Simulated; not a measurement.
# ScSi with a Sc vacancy: unfolded bands

How much of the parent's band structure survives the defect in ScSi with a Sc vacancy?

Program: an electronic-structure code. Level of theory: DFT, PBEsol, plane-wave PAW, default files, scalar-relativistic. Results are calculated unless marked as measured.

**1. The host crystal**

It takes space group Cmcm (No. 63, orthorhombic). Conventional cell: a = 3.994 Å, b = 9.907 Å, c = 3.667 Å, α = 90.00°, β = 90.00°, γ = 90.00°. Sc has 7 Si at 2.77 to 2.95 Å nearest. Nearest to Si lie 2 Si at 2.43 Å and 7 Sc at 2.77 to 2.95 Å. Farther neighbours are not listed.

As a file:

```cif
data_structure
_symmetry_space_group_name_H-M 'Cmcm'
_symmetry_Int_Tables_number 63
_cell_length_a 3.9939
_cell_length_b 9.9070
_cell_length_c 3.6674
_cell_angle_alpha 90.000
_cell_angle_beta 90.000
_cell_angle_gamma 90.000
_cell_volume 145.11
loop_
_atom_site_label
_atom_site_type_symbol
_atom_site_symmetry_multiplicity
_atom_site_Wyckoff_symbol
_atom_site_fract_x
_atom_site_fract_y
_atom_site_fract_z
_atom_site_occupancy
Sc1 Sc 4 c 0.00000 0.13921 0.75000 1
Si1 Si 4 c 0.00000 0.41944 0.75000 1
```

**2. The host crystal**

The perfect host is the reference for the supercell.

The input, input.yaml:

```yaml
crystal:
  lattice:
    - [1.9969585645, -4.9534918553, 0.0]
    - [1.9969585645, 4.9534918553, 0.0]
    - [0.0, 0.0, 3.66744889]
  atoms:
    - { symbol: Sc, position: [0.86079297, 0.13920703, 0.25] }
    - { symbol: Sc, position: [0.13920703, 0.86079297, 0.75] }
    - { symbol: Si, position: [0.58056394, 0.41943606, 0.25] }
    - { symbol: Si, position: [0.41943606, 0.58056394, 0.75] }
kpoints:
  mp_grid: { grid: [6, 6, 6] }
scf:
  occupations: { method: fermi_dirac, width: 0.05 }
  n_extra_bands: 4
hamiltonian:
  xc: pbesol
  pseudopotentials: { kind: paw }
output:
  forces: true
  stress: true
```

Launch:

```
$ dft run input.yaml --threads 4 --pin off --max-ram 12288MiB --backend cpu --events-out ev --progress --plain --runs-dir out
```

Numbers of over 12 decimals in the logs are rounded to 6 here.

The log of the run:

```text
scf.n_extra_bands = 4 over 15 filled bands (N_el = 30.0): the run solves 19 bands
Engine: dft, x86_64-unknown-linux-gnu
Pseudopotentials: kind: paw
Pseudopotential: Sc, paw, valence charge 11, recommended cutoff 420 eV (normal), Sc.paw
Pseudopotential: Si, paw, valence charge 4, recommended cutoff 420 eV (normal), Si.paw
Functional definition: PBEsol
  exchange = pbesol_x
  correlation = pbesol_c
Crystal: 4 atoms, lattice volume = 72.556 Å³
Basis set: ecut = 420 eV, 1411 PW (Γ), exchange–correlation on 72×72×50 points (8 copies of the dense FFT grid, shifted against one another)
Bands: 19, of which v1, the nominal top of the filled ones, is band 15 counted from 1 (14 counted from 0)
Symmetry: 8 space group operations
Space group: Cmcm (ITA 63), of the structure as read, at distance tolerance 4.2e-5 Å
k-points: 52 of 216
Non-local potential: Sc, projectors of the file, l = 0: 3, l = 1: 2, l = 2: 3, l = 3: 1
Non-local potential: Si, projectors of the file, l = 0: 2, l = 1: 2, l = 2: 2
PAW form: soft (Blöchl's): semilocal exchange-correlation on the pseudo side does not see the compensation charge
PAW frozen core: Sc, regenerated for the run's functional, and the local potential with it (the file was generated under x = pbe(κ = 0.804, μ = 0.219515), c = pbe(β = 0.066725))
PAW frozen core: Si, regenerated for the run's functional, and the local potential with it (the file was generated under x = pbe(κ = 0.804, μ = 0.219515), c = pbe(β = 0.066725))
PAW one-centre angular grid: Sc, 590 points (default); XC on 64 Gauss nodes
PAW one-centre angular grid: Si, 110 points (default); XC on 64 Gauss nodes
Initial density: superposition of atomic densities (neutral atoms: chi_scale 0, normalization atom), corrected by the library's trained network
Initial wavefunctions: pseudopotential atomic-orbital guess
Functional: x = pbesol(κ = 0.804, μ = 0.123457), c = pbesol(β = 0.046)
SCF iter   1: F=—  HF=-5469.338102 eV  |F-HF|=—  |Δ(HF+E_count)|=         —  Δρ=3.50e-3  dr2=7.08e-3  ethr=1.77e-3  ⟨swp⟩=5.5  Hψ=5104  notcnv=0
preconditioner: auto → Kerker (q_TF=auto, 2.355 Å⁻¹)  [metal: Δε(μ)=0.017 eV  Ē_g=5.491 eV  σ=0.050 eV  W_gap=0.08  n_scr=12 (ndim 8)  ℏωp=16.3 eV  f_vac=0.000  D(μ)=3.54/eV (n_scr^D=26)]
SCF iter   2: F=—  HF=-5469.336121 eV  |F-HF|=—  |Δ(HF+E_count)|=   1.98e-3  Δρ=1.81e-3  dr2=2.40e-3  ethr=2.36e-5  ⟨swp⟩=3.0  Hψ=2268  notcnv=0
SCF iter   3: F=—  HF=-5469.335652 eV  |F-HF|=—  |Δ(HF+E_count)|=   4.69e-4  Δρ=4.30e-4  dr2=1.68e-4  ethr=7.99e-6  ⟨swp⟩=2.3  Hψ=1417  notcnv=0
SCF iter   4: F=—  HF=-5469.335619 eV  |F-HF|=—  |Δ(HF+E_count)|=   3.31e-5  Δρ=7.58e-5  dr2=5.06e-6  ethr=5.60e-7  ⟨swp⟩=2.1  Hψ=1389  notcnv=0
SCF iter   5: F=—  HF=-5469.335609 eV  |F-HF|=—  |Δ(HF+E_count)|=   1.03e-5  Δρ=1.49e-5  dr2=1.93e-7  ethr=1.69e-8  ⟨swp⟩=2.1  Hψ=1310  notcnv=0
SCF iter   6: F=-5469.335609 eV  HF=-5469.335609 eV  |F-HF|=6.01e-9  |Δ(HF+E_count)|=   2.93e-8  Δρ=3.82e-6  dr2=8.33e-9  ethr=3.33e-10  ⟨swp⟩=4.0  Hψ=3145  notcnv=0
SCF 1 converged in 6 iterations: F = -5469.335609 eV  dr2 = 8.33e-9
  greatest PAW one-centre occupation: 0.998 electrons in one spin orbital (limit 2), on the Sc atom at site 1 (counted from 0), in its partial waves of l = 0
SCF converged after 6 iterations
Free energy (F): -5469.335609 eV
Harris-Foulkes:  -5469.335609 eV  (|F-HF|=6.01e-9)
Internal energy: -5469.308488 eV  (E = F + TS)
E sigma→0 (E₀):  -5469.322048 eV
Entropy (-TS):   -0.027120 eV (-6.780 meV/atom)
Fermi energy:    10.265890 eV
--- Per-component energies (eV) ---
  E_band       = -273.672593
  E_kinetic    = 607.037085
  E_local      = -1727.494037  (includes V_loc(G=0)·N_el)
  E_nonlocal   = 218.623713
  E_hartree    = 610.080893
  E_xc         = -319.495080
  E_vxc        = -355.311816  (∫ρ·V_xc dr)
  E_paw        = -2861.784260  (= ΣΔE_a)
  E_vpaw       = -236.687799  (= ΣTr[D̂ρ^β])
  E_aug_tail   = 0.000034  (compensation charges beyond the density's cutoff)
  E_ewald      = -1996.598007
  E_core_change = 0.321171  (= ΣΔE_core)
  E_smearing   = -0.027120  (= −TS)
  E_closure    = -0.000000  (closes the sum)
  Σ components = -5469.335609   (vs F -5469.335609, Δ=0.00e0)
--- Forces (eV/Å), atoms counted from 1 ---
  atom   1  Sc     0.00000000    -0.06477691     0.00000000
  atom   2  Sc    -0.00000000     0.06477691    -0.00000000
  atom   3  Si     0.00000000    -0.06628412     0.00000000
  atom   4  Si    -0.00000000     0.06628412    -0.00000000
  max |Σ_I F_I| component: 2.78e-17 eV/Å
--- Stress (GPa, compression-positive) ---
       -3.445368      -0.000000       0.000000
       -0.000000      -2.780594       0.000000
        0.000000       0.000000      -2.105115
  P = ⅓ Tr σ = -2.7770 GPa (-27.770 kbar)
```

The job ended after 1.4 s (4 threads of Intel Xeon Platinum 8259CL at 2.50GHz (Skylake/Cascade Lake), shared host; peak memory 0.44 GiB; 4.3 s of CPU time).

This step gave:

```
free energy             : -5469.3356 eV
energy at zero smearing : -5469.3220 eV
smearing term TS        : 0.02712 eV
Fermi energy            : 10.27 eV
symmetry operations     : 8
pressure                : -2.777 GPa
```

At -2.8 GPa the cell is away from the equilibrium volume of this level: left free, it would shrink.

**3. Relaxation**

System of this step: Sc7Si8. The cell holds 15 atoms: 7 Sc and 8 Si. Cell: a = 6.479 Å, b = 6.479 Å, c = 7.774 Å, α = 75.5°, β = 75.5°, γ = 69.0°. It derives from ScSi. How the cell was made: vacancy; removed: Sc. Nearest the centre at fractional (0.771, 0.521, 0.430): Si8 at 2.77 Å, Si10 at 2.77 Å, Si9 at 2.77 Å, Si11 at 2.77 Å, Si14 at 2.78 Å, Si15 at 2.95 Å, Si12 at 2.95 Å, Sc2 at 3.31 Å.

Atoms near a foreign or missing neighbour move off the ideal sites, so they are relaxed first.

The input, input.yaml:

```yaml
crystal:
  lattice:
    - [-1.9969585645, 4.9534918553, -3.66744889]
    - [-1.9969585645, 4.9534918553, 3.66744889]
    - [5.9908756935, 4.9534918553, 0.0]
  atoms:
    - { symbol: Sc, position: [0.9794052725, 0.2294052725, 0.069603515] }
    - { symbol: Sc, position: [0.2294052725, 0.4794052725, 0.569603515] }
    - { symbol: Sc, position: [0.4794052725, 0.7294052725, 0.069603515] }
    - { symbol: Sc, position: [0.7294052725, 0.9794052725, 0.569603515] }
    - { symbol: Sc, position: [0.2705947275, 0.0205947275, 0.430396485] }
    - { symbol: Sc, position: [0.5205947275, 0.2705947275, 0.930396485] }
    - { symbol: Sc, position: [0.0205947275, 0.7705947275, 0.930396485] }
    - { symbol: Si, position: [0.189577045, 0.439577045, 0.20971803] }
    - { symbol: Si, position: [0.439577045, 0.689577045, 0.70971803] }
    - { symbol: Si, position: [0.689577045, 0.939577045, 0.20971803] }
    - { symbol: Si, position: [0.939577045, 0.189577045, 0.70971803] }
    - { symbol: Si, position: [0.060422955, 0.810422955, 0.29028197] }
    - { symbol: Si, position: [0.310422955, 0.060422955, 0.79028197] }
    - { symbol: Si, position: [0.560422955, 0.310422955, 0.29028197] }
    - { symbol: Si, position: [0.810422955, 0.560422955, 0.79028197] }
kpoints:
  mp_grid: { grid: [6, 6, 4] }
scf:
  occupations: { method: fermi_dirac, width: 0.05 }
  n_extra_bands: 17
hamiltonian:
  xc: pbesol
  pseudopotentials: { kind: paw }
output:
  forces: true
relax:
  f_tol: 0.04
  max_steps: 40
```

The log of the run:

```text
[...]
Crystal: 15 atoms, lattice volume = 290.225 Å³
Basis set: ecut = 420 eV, 5673 PW (Γ), exchange–correlation on 90×90×108 points (8 copies of the dense FFT grid, shifted against one another)
Bands: 72, of which v1, the nominal top of the filled ones, is band 55 counted from 1 (54 counted from 0)
Symmetry: 2 space group operations
[...]
k-points: 47 of 144 (time reversal used)
[...]
SCF iter   1: F=—  HF=-19762.341598 eV  |F-HF|=—  |Δ(HF+E_count)|=         —  Δρ=3.75e-3  dr2=4.62e-2  ethr=1.77e-3  ⟨swp⟩=6.3  Hψ=14748  notcnv=0  defer=45
[...]
SCF iter   6: F=-19762.331699 eV  HF=-19762.331700 eV  |F-HF|=2.50e-7  |Δ(HF+E_count)|=   3.22e-6  Δρ=1.54e-5  dr2=1.86e-6  ethr=1.83e-8  ⟨swp⟩=2.6  Hψ=9069  notcnv=0
SCF 1 converged in 6 iterations: F = -19762.331699 eV  dr2 = 1.86e-6
[...]
relax step   1: F+E_penalty+E_count = -19762.33169942 eV  Δ(F+E_penalty+E_count) = +0.000e0 eV  max|allowed force component| = 2.566e-1 eV/Å  Δτ_max = 0.0000 Å  (6 SCF iters, dr2 threshold 4.00e-5 eV, accepted)
[...]
iter 1 solved again at ethr=2.90e-4 eV; its pass at ethr=3.10e-3 eV (dr2=3.16e-1 eV) is discarded
[...]
SCF iter   6: F=-19762.359651 eV  HF=-19762.359652 eV  |F-HF|=2.04e-7  |Δ(HF+E_count)|=   9.28e-7  Δρ=1.37e-5  dr2=1.16e-6  ethr=3.77e-9  ⟨swp⟩=4.5  Hψ=10145  notcnv=0
SCF 2 converged in 6 iterations: F = -19762.359651 eV  dr2 = 1.16e-6
relax step   2: F+E_penalty+E_count = -19762.35965138 eV  Δ(F+E_penalty+E_count) = -2.795e-2 eV  max|allowed force component| = 2.757e-1 eV/Å  Δτ_max = 0.0737 Å  (6 SCF iters, dr2 threshold 4.11e-6 eV, accepted)
SCF iter   1: F=—  HF=-19762.394643 eV  |F-HF|=—  |Δ(HF+E_count)|=         —  Δρ=2.14e-3  dr2=5.88e-2  ethr=5.24e-4  ⟨swp⟩=4.0  Hψ=6783  notcnv=0  defer=228
[...]
SCF iter   6: F=-19762.382560 eV  HF=-19762.382560 eV  |F-HF|=1.80e-8  |Δ(HF+E_count)|=   1.37e-7  Δρ=5.68e-6  dr2=1.72e-7  ethr=1.23e-9  ⟨swp⟩=2.0  Hψ=11471  notcnv=0
SCF 3 converged in 6 iterations: F = -19762.382560 eV  dr2 = 1.72e-7
relax step   3: F+E_penalty+E_count = -19762.38256005 eV  Δ(F+E_penalty+E_count) = -2.291e-2 eV  max|allowed force component| = 4.723e-2 eV/Å  Δτ_max = 0.0437 Å  (6 SCF iters, dr2 threshold 4.75e-6 eV, accepted)
SCF iter   1: F=—  HF=-19762.384172 eV  |F-HF|=—  |Δ(HF+E_count)|=         —  Δρ=5.33e-4  dr2=3.13e-3  ethr=5.01e-5  ⟨swp⟩=2.2  Hψ=5964  notcnv=0  defer=227
[...]
SCF iter   6: F=-19762.383463 eV  HF=-19762.383463 eV  |F-HF|=9.09e-10  |Δ(HF+E_count)|=   2.81e-9  Δρ=1.57e-6  dr2=1.38e-8  ethr=7.64e-11  ⟨swp⟩=2.4  Hψ=11573  notcnv=0
SCF 4 converged in 6 iterations: F = -19762.383463 eV  dr2 = 1.38e-8
relax step   4: F+E_penalty+E_count = -19762.38346321 eV  Δ(F+E_penalty+E_count) = -9.032e-4 eV  max|allowed force component| = 1.258e-2 eV/Å  Δτ_max = 0.0127 Å  (6 SCF iters, accepted)
SCF converged after 6 iterations
Free energy (F): -19762.383463 eV
[...]
Internal energy: -19762.303170 eV  (E = F + TS)
E sigma→0 (E₀):  -19762.343317 eV
Entropy (-TS):   -0.080293 eV (-5.353 meV/atom)
Fermi energy:    9.185574 eV
[...]
--- Forces (eV/Å), atoms counted from 1 ---
  atom   1  Sc     0.00128872     0.00170742     0.00151411
  atom   2  Sc     0.00268705     0.00071332    -0.00274038
  atom   3  Sc     0.00128872     0.00170742    -0.00151411
  atom   4  Sc     0.00268705     0.00071332     0.00274038
  atom   5  Sc    -0.01258295     0.00009813     0.00000000
  atom   6  Sc    -0.00153686     0.00526795     0.00000000
  atom   7  Sc     0.00091783    -0.00649320     0.00000000
  atom   8  Si     0.00305970     0.00070532     0.00063137
  atom   9  Si     0.00096454    -0.00812764    -0.00065963
  atom  10  Si     0.00305970     0.00070532    -0.00063137
  atom  11  Si     0.00096454    -0.00812764     0.00065963
  atom  12  Si     0.00672261     0.01225887     0.00000000
  atom  13  Si    -0.00699768    -0.01066328     0.00000000
  atom  14  Si     0.00637375     0.00424097     0.00000000
  atom  15  Si    -0.00892024     0.00532058     0.00000000
  max |Σ_I F_I| component: 2.68e-5 eV/Å
--- Relaxed structure (4 steps of the walk, 4 accepted, 0 SCFs on fresh bases) ---
  F+E_penalty+E_count = -19762.38346321 eV   max|allowed force component| = 1.258e-2 eV/Å
  atoms:
    - { symbol: Sc, position: [0.979183, 0.228959, 0.070397] }
    - { symbol: Sc, position: [0.227188, 0.478010, 0.567991] }
    - { symbol: Sc, position: [0.478959, 0.729183, 0.070397] }
    - { symbol: Sc, position: [0.728010, 0.977188, 0.567991] }
    - { symbol: Sc, position: [0.270296, 0.020296, 0.430845] }
    - { symbol: Sc, position: [0.518777, 0.268777, 0.933877] }
    - { symbol: Sc, position: [0.024040, 0.774040, 0.925494] }
    - { symbol: Si, position: [0.184465, 0.441201, 0.215027] }
    - { symbol: Si, position: [0.448565, 0.689186, 0.704933] }
    - { symbol: Si, position: [0.691201, 0.934465, 0.215027] }
    - { symbol: Si, position: [0.939186, 0.198565, 0.704933] }
    - { symbol: Si, position: [0.061831, 0.811831, 0.289694] }
    - { symbol: Si, position: [0.309061, 0.059061, 0.792848] }
    - { symbol: Si, position: [0.557507, 0.307507, 0.287059] }
    - { symbol: Si, position: [0.811136, 0.561136, 0.793092] }
```

Elapsed: 58 s, on 4 threads; peak memory 1.2 GiB.

This run has no spin polarisation although its electron count is odd.

The steps of the relaxation:

| step | energy less that of the first step (eV) | largest force component (eV/Å) |
| --- | --- | --- |
| 1 | 0.0000 | 0.2566 |
| 2 | -0.0280 | 0.2757 |
| 3 | -0.0509 | 0.0472 |
| 4 | -0.0518 | 0.0126 |

Forces are held to the 2 operations that the run works with; a distortion that breaks them can't arise in this run.

The atoms that moved most (Å):

| atom | dx | dy | dz | length |
| --- | --- | --- | --- | --- |
| Si11 | -0.046 | 0.019 | 0.034 | 0.060 |
| Si9 | -0.046 | 0.019 | -0.034 | 0.060 |
| Si10 | 0.039 | 0.009 | -0.025 | 0.047 |
| Si8 | 0.039 | 0.009 | 0.025 | 0.047 |
| Si14 | -0.008 | -0.045 | 0.000 | 0.046 |
| Sc7 | -0.043 | 0.010 | 0.000 | 0.044 |
| Sc6 | 0.028 | -0.001 | 0.000 | 0.028 |
| Sc2 | -0.002 | -0.026 | 0.003 | 0.026 |

Numbers from this step:

| Item | Value |
| --- | --- |
| free energy | -19762.3835 eV |
| energy at zero smearing | -19762.3433 eV |
| smearing term TS | 0.08029 eV |
| Fermi energy | 9.186 eV |
| symmetry operations | 2 |

The relaxation ends 3.5 meV an atom lower, with a largest force component of 0.013 eV/Å.

**4. Effective bands**

The supercell folds the bands of 4 small cells together. Projecting each state on the small cell's wave vectors undoes that and gives the initial-state part of what angle-resolved photoemission maps, without matrix elements.

The input, input.yaml:

```yaml
crystal:
  lattice:
    - [-1.9969585645, 4.9534918553, -3.66744889]
    - [-1.9969585645, 4.9534918553, 3.66744889]
    - [5.9908756935, 4.9534918553, 0.0]
  atoms:
    - { symbol: Sc, position: [0.9791833251, 0.228959001, 0.0703972488] }
    - { symbol: Sc, position: [0.2271876912, 0.4780104983, 0.5679905453] }
    - { symbol: Sc, position: [0.478959001, 0.7291833251, 0.0703972488] }
    - { symbol: Sc, position: [0.7280104983, 0.9771876912, 0.5679905453] }
    - { symbol: Sc, position: [0.270295693, 0.020295693, 0.4308449638] }
    - { symbol: Sc, position: [0.5187768646, 0.2687768646, 0.9338765429] }
    - { symbol: Sc, position: [0.0240402878, 0.7740402878, 0.9254943455] }
    - { symbol: Si, position: [0.1844653399, 0.4412005034, 0.2150266482] }
    - { symbol: Si, position: [0.4485654655, 0.6891861837, 0.704933304] }
    - { symbol: Si, position: [0.6912005034, 0.9344653399, 0.2150266482] }
    - { symbol: Si, position: [0.9391861837, 0.1985654655, 0.704933304] }
    - { symbol: Si, position: [0.0618307933, 0.8118307933, 0.2896936381] }
    - { symbol: Si, position: [0.3090612139, 0.0590612139, 0.7928476309] }
    - { symbol: Si, position: [0.5575066682, 0.3075066682, 0.2870590444] }
    - { symbol: Si, position: [0.8111357438, 0.5611357438, 0.7930918569] }
kpoints:
  mp_grid: { grid: [6, 6, 4] }
scf:
  occupations: { method: fermi_dirac, width: 0.05 }
  n_extra_bands: 17
hamiltonian:
  xc: pbesol
  pseudopotentials: { kind: paw }
output:
  forces: true
  stress: true
  dos:
    projected: true
    de: 0.05
    e_range: [-30, 12]
    method: { smearing: { sigma: 0.1, scheme: gaussian } }
  eigenstates:
    kpoints:
      - [0.0, 0.0, 0.0]
      - [0.08333333, 0.08333333, 0.08333333]
      - [0.16666667, 0.16666667, 0.16666667]
      - [0.25, 0.25, 0.25]
      - [0.33333333, 0.33333333, 0.33333333]
      - [0.41666667, 0.41666667, 0.41666667]
      # [... 34 more points ...]
      - [-0.03489483, -0.03489483, -0.3953155]
      - [0.0, 0.0, 0.5]
    e_range: [-9.0, 4.0]
    unfold: { supercell_matrix: [[-1, 0, -1], [-1, 0, 1], [1, 2, 0]] }
```

The log of the run:

```text
[...]
Crystal: 15 atoms, lattice volume = 290.225 Å³
Basis set: ecut = 420 eV, 5673 PW (Γ), exchange–correlation on 90×90×108 points (8 copies of the dense FFT grid, shifted against one another)
Bands: 72, of which v1, the nominal top of the filled ones, is band 55 counted from 1 (54 counted from 0)
Symmetry: 2 space group operations
[...]
k-points: 47 of 144 (time reversal used)
[...]
SCF iter   1: F=—  HF=-19762.393523 eV  |F-HF|=—  |Δ(HF+E_count)|=         —  Δρ=3.71e-3  dr2=4.86e-2  ethr=1.77e-3  ⟨swp⟩=6.4  Hψ=14730  notcnv=0  defer=58
[...]
SCF iter   8: F=-19762.383463 eV  HF=-19762.383463 eV  |F-HF|=9.42e-10  |Δ(HF+E_count)|=   1.77e-8  Δρ=1.78e-6  dr2=1.08e-8  ethr=9.17e-11  ⟨swp⟩=14.0  Hψ=13669  notcnv=0
SCF 1 converged in 8 iterations: F = -19762.383463 eV  dr2 = 1.08e-8
[...]
NSCF: frozen V_eff on 42 k-points
SCF converged after 8 iterations
Free energy (F): -19762.383463 eV
[...]
Internal energy: -19762.303170 eV  (E = F + TS)
E sigma→0 (E₀):  -19762.343317 eV
Entropy (-TS):   -0.080293 eV (-5.353 meV/atom)
Fermi energy:    9.185591 eV
[...]
--- Forces (eV/Å), atoms counted from 1 ---
  atom   1  Sc     0.00129967     0.00170387     0.00151091
  atom   2  Sc     0.00268447     0.00068724    -0.00270985
  atom   3  Sc     0.00129967     0.00170387    -0.00151091
  atom   4  Sc     0.00268447     0.00068724     0.00270985
  atom   5  Sc    -0.01256892     0.00010447     0.00000000
  atom   6  Sc    -0.00153548     0.00527385     0.00000000
  atom   7  Sc     0.00092692    -0.00645623     0.00000000
  atom   8  Si     0.00305941     0.00070060     0.00065019
  atom   9  Si     0.00096245    -0.00812035    -0.00065782
  atom  10  Si     0.00305941     0.00070060    -0.00065019
  atom  11  Si     0.00096245    -0.00812035     0.00065782
  atom  12  Si     0.00673515     0.01222872     0.00000000
  atom  13  Si    -0.00698772    -0.01066331     0.00000000
  atom  14  Si     0.00636070     0.00424610     0.00000000
  atom  15  Si    -0.00893486     0.00530252     0.00000000
  max |Σ_I F_I| component: 2.12e-5 eV/Å
--- Stress (GPa, compression-positive) ---
       -2.898848      -0.048735       0.000000
       -0.048735      -3.063021       0.000000
        0.000000       0.000000      -3.036014
  P = ⅓ Tr σ = -2.9993 GPa (-29.993 kbar)
--- Band table (eV; the first three rows and the last of 47) ---
  k-point 0: bands = [... 51 lower, 8.3555, 9.1722, 9.2192, 9.3931, 9.4626, 9.7137, 9.8697, 10.0551, ... 13 higher]
  k-point 1: bands = [... 51 lower, 8.3148, 8.9742, 8.9820, 9.5361, 9.5886, 9.8710, 9.9105, 10.0030, ... 13 higher]
  k-point 2: bands = [... 51 lower, 8.4147, 8.8581, 8.8722, 9.2947, 9.5610, 9.7434, 9.9268, 10.0005, ... 13 higher]
  k-point 46: bands = [... 51 lower, 8.3938, 8.4576, 8.6703, 8.9366, 9.0200, 9.1094, 9.9246, 10.2086, ... 13 higher]
```

Wall time 48 s (4 threads); peak memory 1.5 GiB; 3.1 min of CPU time.

This step gave:

| Item | Value |
| --- | --- |
| pressure | -2.999 GPa |
| zero of energy | Fermi level |
| share of occupied states in no projected shell | 0.0089 of the occupied states in the window |
| DOS at the Fermi level | 9.911 states/eV/cell |

(Continued in part 2 of 3.)

[Logs are printed without paths, hosts, clocks, repeated set-up lines and the standing remarks that a program may print on its own settings, such as how far it seeks lower states.]

[Hosts, paths, dates, database ids (printed as entryN), source tags and the programs' standing remarks are cut or masked in the printed files.]

[Maps of the electrostatic potential energy from the program leave out the sawtooth potential of an applied field or a dipole correction, so their vacuum need not be flat; work functions include it.]
